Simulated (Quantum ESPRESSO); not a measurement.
**NiI2: magnetism against volume**

Aim: follow moments and order energies of NiI2 with volume.

Program: Quantum ESPRESSO 7.5. Level of theory: PBE with U = 6 eV on Ni d (ortho-atomic projectors); plane waves with GBRV 1.5 PBE potentials, no spin-orbit coupling. Results are calculated unless marked as measured.

### 1. Starting point

The structure is trigonal, space group R-3m (No. 166). The conventional cell has a = 3.928 Å, b = 3.928 Å, c = 19.808 Å, α = 90.00°, β = 90.00°, γ = 120.00°. Ni has 6 I at 2.69 Å nearest. Nearest to I lie 3 Ni at 2.69 Å. Farther neighbours and most contacts between anions are not listed.

Coordinates:

```cif
data_structure
_symmetry_space_group_name_H-M 'R-3m:H'
_symmetry_Int_Tables_number 166
_cell_length_a 3.9280
_cell_length_b 3.9280
_cell_length_c 19.8085
_cell_angle_alpha 90.000
_cell_angle_beta 90.000
_cell_angle_gamma 120.000
_cell_volume 264.68
loop_
_atom_site_label
_atom_site_type_symbol
_atom_site_symmetry_multiplicity
_atom_site_Wyckoff_symbol
_atom_site_fract_x
_atom_site_fract_y
_atom_site_fract_z
_atom_site_occupancy
Ni1 Ni 3 a 0.00000 0.00000 0.00000 1
I1 I 6 c 0.33333 0.66667 0.92713 1
```

The cell comes from Materials Project 2023-11-01, a database of computed structures, and need not be the stable phase.

### 2. Volume 0.92, ferro +

All lengths scale alike; the factor is that of the volume. Atoms keep their fractional places. Seeded atoms are those given a starting moment.

File pw.in:

```
&CONTROL
  calculation = 'scf'
  prefix = 'pwscf'
  outdir = './tmp'
  pseudo_dir = './pseudo'
  disk_io = 'nowf'
  tprnfor = .true.
  tstress = .true.
/
&SYSTEM
  ibrav = 0
  nat = 3
  ntyp = 2
  ecutwfc = 40
  ecutrho = 280
  nbnd = 25
  occupations = 'smearing'
  smearing = 'fd'
  degauss = 0.00367493
  nspin = 2
  starting_magnetization(1) = 0.1111
  starting_magnetization(2) = 0
/
&ELECTRONS
  conv_thr = 6d-09
  electron_maxstep = 150
  mixing_beta = 0.3
/
ATOMIC_SPECIES
Ni     58.6934 ni_pbe_v1.4.uspp.F.UPF
I     126.9045 i_pbe_v1.uspp.F.UPF
CELL_PARAMETERS bohr
   3.6096876724    2.0840542804   12.1355218344
  -3.6096876724    2.0840542804   12.1355218344
   0.0000000000   -4.1681085608   12.1355218344
ATOMIC_POSITIONS crystal
Ni      0.0000000000    0.0000000000    0.0000000000
I       0.2604615500    0.2604615500    0.2604615500
I       0.7395384500    0.7395384500    0.7395384500
K_POINTS automatic
6 6 6 0 0 0
HUBBARD {ortho-atomic}
U Ni-3d 6.0000
```

Run with:

```console
OMP_NUM_THREADS=1 mpirun -n 4 pw.x -nk 4 -in pw.in > pw.out
```

The program printed:

```text
Program PWSCF v.7.5 starts

     Message from routine setup:
     using ibrav=0 with symmetry is DISCOURAGED, use correct ibrav instead

     K-points division:     npool     =       4
     Subspace diagonalization in iterative solution of the eigenvalue problem:

     bravais-lattice index     =            0
     lattice parameter (alat)  =      12.8314  a.u.
     unit-cell volume          =     547.7575 (a.u.)^3
     number of atoms/cell      =            3
     number of atomic types    =            2
     number of electrons       =        32.00
     number of Kohn-Sham states=           25
     kinetic-energy cutoff     =      40.0000  Ry
     charge density cutoff     =     280.0000  Ry
     scf convergence threshold =      6.0E-09
     mixing beta               =       0.3000
     number of iterations used =            8  plain     mixing
     Exchange-correlation= SLA  PW   PBE  PBE
                           (   1   4   3   4   0   0   0)
     Hubbard projectors: ortho-atomic
     Hubbard parameters of DFT+U (Dudarev formulation) in eV:
     U(Ni-3d) =  6.0000

     Internal variables: lda_plus_u =T, lda_plus_u_kind = 0

     Internal variables: orbital_resolved =F, hub_pot_fix =F, apply_U = F

     celldm(1)=  12.831368  celldm(2)=   0.000000  celldm(3)=   0.000000
     celldm(4)=   0.000000  celldm(5)=   0.000000  celldm(6)=   0.000000

     crystal axes: (cart. coord. in units of alat)
               a(1) = (   0.281317   0.162419   0.945770 )
               a(2) = (  -0.281317   0.162419   0.945770 )
               a(3) = (   0.000000  -0.324837   0.945770 )

     reciprocal axes: (cart. coord. in units 2 pi/alat)
               b(1) = (  1.777352  1.026154  0.352447 )
               b(2) = ( -1.777352  1.026154  0.352447 )
               b(3) = (  0.000000 -2.052309  0.352447 )

     PseudoPot. # 1 for Ni read from file:
     ni_pbe_v1.4.uspp.F.UPF
     Pseudo is Ultrasoft + core correction, Zval = 18.0

     PseudoPot. # 2 for I  read from file:
     i_pbe_v1.uspp.F.UPF
     Pseudo is Ultrasoft + core correction, Zval =  7.0

     atomic species   valence    mass     pseudopotential
     Ni               18.00    58.69340     Ni( 1.00)
     I                 7.00   126.90450     I ( 1.00)

     Starting magnetic structure
     atomic species   magnetization
     Ni              0.111
     I               0.000

     12 Sym. Ops., with inversion, found

   Cartesian axes

     site n.     atom                  positions (alat units)
         1        Ni     tau(   1) = (   0.0000000   0.0000000   0.0000000  )
         2        I      tau(   2) = (  -0.0000000   0.0000000   0.7390101  )
         3        I      tau(   3) = (   0.0000000  -0.0000000   2.0982996  )

     number of k points=    32  Fermi-Dirac smearing, width (Ry)=  0.0037
                       cart. coord. in units 2pi/alat
        k(    1) = (   0.0000000   0.0000000   0.0000000), wk =   0.0046296
        k(    2) = (   0.0000000  -0.3420515   0.0587411), wk =   0.0277778
        k(    3) = (   0.0000000  -0.6841029   0.1174822), wk =   0.0277778
        k(    4) = (   0.0000000   1.0261544  -0.1762233), wk =   0.0138889
        k(    5) = (  -0.2962253  -0.1710257   0.1174822), wk =   0.0277778
        [... 27 further k-points ...]

     Dense  grid:    43283 G-vectors     FFT dimensions: (  72,  72,  72)

     Smooth grid:    18739 G-vectors     FFT dimensions: (  54,  54,  54)

     Check: negative core charge=   -0.000003
     Generating pointlists ...
     new r_m :   0.1588 (alat units)  2.0381 (a.u.) for type    1
     new r_m :   0.1588 (alat units)  2.0381 (a.u.) for type    2

     Initial potential from superposition of free atoms

     starting charge      29.9998, renormalised to      32.0000

     STARTING HUBBARD OCCUPATIONS:

     =================== HUBBARD OCCUPATIONS ===================
     ------------------------ ATOM    1 ------------------------
     Tr[ns(  1)] (up, down, total) =   5.00000  3.00000  8.00000
     Atomic magnetic moment for atom   1 =   2.00000
     [... lines left out ...]
     Number of occupied Hubbard levels =    8.0000

     Atomic wfc used for Hubbard projectors are orthogonalized

     Starting wfcs are   21 randomized atomic wfcs +    4 random wfcs

     Self-consistent Calculation

     iteration #  1     ecut=    40.00 Ry     beta= 0.30
     Davidson diagonalization with overlap
     ethr =  1.00E-02,  avg # of iterations =  6.0

     =================== HUBBARD OCCUPATIONS ===================
     ------------------------ ATOM    1 ------------------------
     Tr[ns(  1)] (up, down, total) =   3.15267  0.65019  3.80286
     Atomic magnetic moment for atom   1 =   2.50249
     [... lines left out ...]
     Number of occupied Hubbard levels =    3.8029

     total energy              =    -465.00661217 Ry
     estimated scf accuracy    <      26.62564908 Ry

     total magnetization       =     2.54 Bohr mag/cell
     absolute magnetization    =     2.78 Bohr mag/cell

     iteration #  2     ecut=    40.00 Ry     beta= 0.30
     Davidson diagonalization with overlap
     ethr =  1.00E-02,  avg # of iterations =  3.0

     total energy              =    -473.38518971 Ry
     estimated scf accuracy    <      17.98458704 Ry

     total magnetization       =     0.20 Bohr mag/cell
     absolute magnetization    =     0.21 Bohr mag/cell

     [... further iterations left out ...]

     iteration # 17     ecut=    40.00 Ry     beta= 0.30
     Davidson diagonalization with overlap
     ethr =  7.86E-11,  avg # of iterations =  2.0

     total energy              =    -474.44779025 Ry
     estimated scf accuracy    <          6.9E-09 Ry

     total magnetization       =     2.00 Bohr mag/cell
     absolute magnetization    =     2.07 Bohr mag/cell

     iteration # 18     ecut=    40.00 Ry     beta= 0.30
     Davidson diagonalization with overlap
     ethr =  2.15E-11,  avg # of iterations =  1.6

     Magnetic moment per site  (integrated on atomic sphere of radius R)
     atom   1 (R=0.159)  charge= 16.7974  magn=  1.4100
     atom   2 (R=0.159)  charge=  3.8227  magn=  0.1679
     atom   3 (R=0.159)  charge=  3.8227  magn=  0.1679

     End of self-consistent calculation

     =================== HUBBARD OCCUPATIONS ===================
     ------------------------ ATOM    1 ------------------------
     Tr[ns(  1)] (up, down, total) =   4.95612  3.55975  8.51587
     Atomic magnetic moment for atom   1 =   1.39637
     [... lines left out ...]
     Number of occupied Hubbard levels =    8.5159

     [... lines left out ...]
     the Fermi energy is     7.6254 ev

!    total energy              =    -474.44779051 Ry
     estimated scf accuracy    <          2.1E-09 Ry
     smearing contrib. (-TS)   =      -0.00000008 Ry
     internal energy E=F+TS    =    -474.44779043 Ry

     The total energy is F=E-TS. E is the sum of the following terms:
     one-electron contribution =    -394.29252873 Ry
     hartree contribution      =     209.49993898 Ry
     xc contribution           =    -132.64078876 Ry
     ewald contribution        =    -157.12965952 Ry
     Hubbard energy            =       0.11524760 Ry

     total magnetization       =     2.00 Bohr mag/cell
     absolute magnetization    =     2.07 Bohr mag/cell

     convergence has been achieved in  18 iterations

     Forces acting on atoms (cartesian axes, Ry/au):

     atom    1 type  1   force =    -0.00000000    0.00000000    0.00000000
     atom    2 type  2   force =     0.00000000    0.00000000   -0.06681765
     atom    3 type  2   force =    -0.00000000    0.00000000    0.06681765

     Total force =     0.094494     Total SCF correction =     0.000040

     Computing stress (Cartesian axis) and pressure

          total   stress  (Ry/bohr**3)                   (kbar)     P=       95.59
   0.00062831  -0.00000000  -0.00000000           92.43       -0.00       -0.00
  -0.00000000   0.00062831  -0.00000000           -0.00       92.43       -0.00
   0.00000000   0.00000000   0.00069280            0.00        0.00      101.91

=------------------------------------------------------------------------------=
   JOB DONE.
=------------------------------------------------------------------------------=
```

The job ended after 1.8 min (4 MPI ranks of Arm Neoverse V1, shared host; peak memory 0.76 GiB; 7 min of CPU time).

Spin moment in the atom's sphere by atom:

| atom | spin moment in the atom's sphere (μB) |
| --- | --- |
| Ni1 | 1.41 |
| I2 | 0.17 |
| I3 | 0.17 |

This step gave:

| Property | Result |
| --- | --- |
| smearing term TS | 1.15e-6 eV |
| pressure | 9.559 GPa |
| magnetization | 2 μB |
| absolute magnetization | 2.07 μB |
| final state | ferromagnetic |

### 3. Volume 0.92, antiferro q=(0,0,1/2) +-

The wavevector q is in fractions of the reciprocal vectors of the crystal's primitive cell, as the cells of these inputs are built from it; moments change sign between cells as cos(2π q·R).

File pw.in:

```
&CONTROL
  calculation = 'scf'
  prefix = 'pwscf'
  outdir = './tmp'
  pseudo_dir = './pseudo'
  disk_io = 'nowf'
  tprnfor = .true.
  tstress = .true.
/
&SYSTEM
  ibrav = 0
  nat = 6
  ntyp = 3
  ecutwfc = 40
  ecutrho = 280
  nbnd = 43
  occupations = 'smearing'
  smearing = 'fd'
  degauss = 0.00367493
  nspin = 2
  starting_magnetization(1) = 0.1111
  starting_magnetization(2) = -0.1111
  starting_magnetization(3) = 0
/
&ELECTRONS
  conv_thr = 1.2d-08
  electron_maxstep = 150
  mixing_beta = 0.3
/
ATOMIC_SPECIES
Ni1    58.6934 ni_pbe_v1.4.uspp.F.UPF
Ni2    58.6934 ni_pbe_v1.4.uspp.F.UPF
I     126.9045 i_pbe_v1.uspp.F.UPF
CELL_PARAMETERS bohr
   3.6096876724    2.0840542804   12.1355218344
  -3.6096876724    2.0840542804   12.1355218344
   0.0000000000   -8.3362171216   24.2710436688
ATOMIC_POSITIONS crystal
Ni1     0.0000000000    0.0000000000    0.0000000000
Ni2     0.0000000000    0.0000000000    0.5000000000
I       0.2604615500    0.2604615500    0.1302307750
I       0.2604615500    0.2604615500    0.6302307750
I       0.7395384500    0.7395384500    0.3697692250
I       0.7395384500    0.7395384500    0.8697692250
K_POINTS automatic
6 6 3 0 0 0
HUBBARD {ortho-atomic}
U Ni1-3d 6.0000
U Ni2-3d 6.0000
```

The program printed:

```text
     [... lines left out ...]
Program PWSCF v.7.5 starts
     [... lines left out ...]
     number of atoms/cell      =            6
     [... lines left out ...]
     number of electrons       =        64.00
     number of Kohn-Sham states=           43
     kinetic-energy cutoff     =      40.0000  Ry
     charge density cutoff     =     280.0000  Ry
     scf convergence threshold =      1.2E-08
     [... lines left out ...]
      4 Sym. Ops., with inversion, found
     [... lines left out ...]
     number of k points=    34  Fermi-Dirac smearing, width (Ry)=  0.0037
     [... lines left out ...]
     iteration # 21     ecut=    40.00 Ry     beta= 0.30
     [... lines left out ...]
     Magnetic moment per site  (integrated on atomic sphere of radius R)
     atom   1 (R=0.159)  charge= 16.7971  magn=  1.4098
     atom   2 (R=0.159)  charge= 16.7971  magn= -1.4098
     atom   3 (R=0.159)  charge=  3.8218  magn=  0.0544
     atom   4 (R=0.159)  charge=  3.8218  magn= -0.0544
     atom   5 (R=0.159)  charge=  3.8218  magn= -0.0544
     atom   6 (R=0.159)  charge=  3.8218  magn=  0.0544
     [... lines left out ...]
     Tr[ns(  1)] (up, down, total) =   4.95374  3.56088  8.51462
     [... lines left out ...]
     Tr[ns(  2)] (up, down, total) =   3.56089  4.95374  8.51463
     [... lines left out ...]
     the Fermi energy is     7.6528 ev
!    total energy              =    -948.89429948 Ry
     estimated scf accuracy    <          8.4E-09 Ry
     smearing contrib. (-TS)   =      -0.00000008 Ry
     [... lines left out ...]
     total magnetization       =     0.00 Bohr mag/cell
     absolute magnetization    =     3.61 Bohr mag/cell
     convergence has been achieved in  21 iterations
     [... lines left out ...]
     Total force =     0.136524     Total SCF correction =     0.000006
     [... lines left out ...]
          total   stress  (Ry/bohr**3)                   (kbar)     P=       95.49
     [... lines left out ...]
```

The job ended after 8.2 min (4 MPI ranks; peak memory 1.5 GiB).

Spin moment in the atom's sphere by atom:

| atom | spin moment in the atom's sphere (μB) |
| --- | --- |
| Ni1 | 1.41 |
| Ni2 | -1.41 |
| I3 | 0.05 |
| I4 | -0.05 |
| I5 | -0.05 |
| I6 | 0.05 |

Numbers from this step:

```yaml
smearing_term_ts: 1.15e-6 eV
pressure: 9.549 GPa
magnetization: 0 μB
absolute_magnetization: 3.609 μB
final_state: antiferromagnetic
```

### 4. Volume 0.92, no spin polarisation

File pw.in:

```
&CONTROL
  calculation = 'scf'
  prefix = 'pwscf'
  outdir = './tmp'
  pseudo_dir = './pseudo'
  disk_io = 'nowf'
  tprnfor = .true.
  tstress = .true.
/
&SYSTEM
  ibrav = 0
  nat = 3
  ntyp = 2
  ecutwfc = 40
  ecutrho = 280
  nbnd = 24
  occupations = 'smearing'
  smearing = 'fd'
  degauss = 0.00367493
/
&ELECTRONS
  conv_thr = 6d-09
  electron_maxstep = 150
  mixing_beta = 0.3
/
ATOMIC_SPECIES
Ni     58.6934 ni_pbe_v1.4.uspp.F.UPF
I     126.9045 i_pbe_v1.uspp.F.UPF
CELL_PARAMETERS bohr
   3.6096876724    2.0840542804   12.1355218344
  -3.6096876724    2.0840542804   12.1355218344
   0.0000000000   -4.1681085608   12.1355218344
ATOMIC_POSITIONS crystal
Ni      0.0000000000    0.0000000000    0.0000000000
I       0.2604615500    0.2604615500    0.2604615500
I       0.7395384500    0.7395384500    0.7395384500
K_POINTS automatic
6 6 6 0 0 0
HUBBARD {ortho-atomic}
U Ni-3d 6.0000
```

The program printed:

```text
     [... lines left out ...]
Program PWSCF v.7.5 starts
     [... lines left out ...]
     number of atoms/cell      =            3
     [... lines left out ...]
     number of electrons       =        32.00
     number of Kohn-Sham states=           24
     kinetic-energy cutoff     =      40.0000  Ry
     charge density cutoff     =     280.0000  Ry
     scf convergence threshold =      6.0E-09
     [... lines left out ...]
     12 Sym. Ops., with inversion, found
     [... lines left out ...]
     number of k points=    32  Fermi-Dirac smearing, width (Ry)=  0.0037
     [... lines left out ...]
     iteration # 15     ecut=    40.00 Ry     beta= 0.30
     [... lines left out ...]
     Tr[ns(  1)] =   8.90723
     [... lines left out ...]
     the Fermi energy is     7.3679 ev
!    total energy              =    -474.37341547 Ry
     estimated scf accuracy    <          6.4E-10 Ry
     smearing contrib. (-TS)   =      -0.00230189 Ry
     [... lines left out ...]
     convergence has been achieved in  15 iterations
     [... lines left out ...]
     Total force =     0.052650     Total SCF correction =     0.000010
     [... lines left out ...]
          total   stress  (Ry/bohr**3)                   (kbar)     P=       33.05
     [... lines left out ...]
```

Run time: 46 s. Hardware: 4 MPI ranks; peak memory 0.54 GiB.

This step gave:

```
smearing term TS : 0.03132 eV
pressure         : 3.305 GPa
final state      : non-magnetic (no spin polarisation)
```

### 5. Volume 1.08, ferro +

Changes to pw.in since step 4:

```diff
@@ -15,3 +15,3 @@
   ecutrho = 280
-  nbnd = 24
+  nbnd = 25
   occupations = 'smearing'
@@ -19,2 +19,5 @@
   degauss = 0.00367493
+  nspin = 2
+  starting_magnetization(1) = 0.1111
+  starting_magnetization(2) = 0
 /
@@ -29,5 +32,5 @@
 CELL_PARAMETERS bohr
-   3.6096876724    2.0840542804   12.1355218344
-  -3.6096876724    2.0840542804   12.1355218344
-   0.0000000000   -4.1681085608   12.1355218344
+   3.8078655204    2.1984723215   12.8017821372
+  -3.8078655204    2.1984723215   12.8017821372
+   0.0000000000   -4.3969446430   12.8017821372
 ATOMIC_POSITIONS crystal
```

The program printed:

```text
     [... lines left out ...]
Program PWSCF v.7.5 starts
     [... lines left out ...]
     number of atoms/cell      =            3
     [... lines left out ...]
     number of electrons       =        32.00
     number of Kohn-Sham states=           25
     kinetic-energy cutoff     =      40.0000  Ry
     charge density cutoff     =     280.0000  Ry
     scf convergence threshold =      6.0E-09
     [... lines left out ...]
     12 Sym. Ops., with inversion, found
     [... lines left out ...]
     number of k points=    32  Fermi-Dirac smearing, width (Ry)=  0.0037
     [... lines left out ...]
     iteration # 20     ecut=    40.00 Ry     beta= 0.30
     [... lines left out ...]
     Magnetic moment per site  (integrated on atomic sphere of radius R)
     atom   1 (R=0.159)  charge= 16.8155  magn=  1.5360
     atom   2 (R=0.159)  charge=  4.2118  magn=  0.1473
     atom   3 (R=0.159)  charge=  4.2118  magn=  0.1473
     [... lines left out ...]
     Tr[ns(  1)] (up, down, total) =   4.97145  3.44318  8.41463
     [... lines left out ...]
     the Fermi energy is     5.5422 ev
!    total energy              =    -474.48358283 Ry
     estimated scf accuracy    <          1.1E-09 Ry
     smearing contrib. (-TS)   =      -0.00000000 Ry
     [... lines left out ...]
     total magnetization       =     2.00 Bohr mag/cell
     absolute magnetization    =     2.07 Bohr mag/cell
     convergence has been achieved in  20 iterations
     [... lines left out ...]
     Total force =     0.026703     Total SCF correction =     0.000002
     [... lines left out ...]
          total   stress  (Ry/bohr**3)                   (kbar)     P=        8.90
     [... lines left out ...]
```

It took 1.9 min on 4 MPI ranks; peak memory 0.76 GiB; 7.6 min of CPU time.

Numbers from this step:

```yaml
smearing_term_ts: 4.66e-8 eV
pressure: 0.8899 GPa
magnetization: 2 μB
absolute_magnetization: 2.065 μB
final_state: ferromagnetic
largest_moment: 1.536 μB
```

(Part 1 of 2 ends here.)

[Logs and program files are shortened in this print: banners, set-up blocks, solver, clock and traceback lines can be left out without a mark of their own.]

[Logs are printed without paths, hosts, clocks, repeated set-up lines and the standing remarks that a program may print on its own settings, such as how far it seeks lower states.]

[Hosts, paths, dates, database ids (printed as entryN), source tags and the programs' standing remarks are cut or masked in the printed files.]

[Where a cell is said to come from a database of computed structures, the database is the Materials Project.]
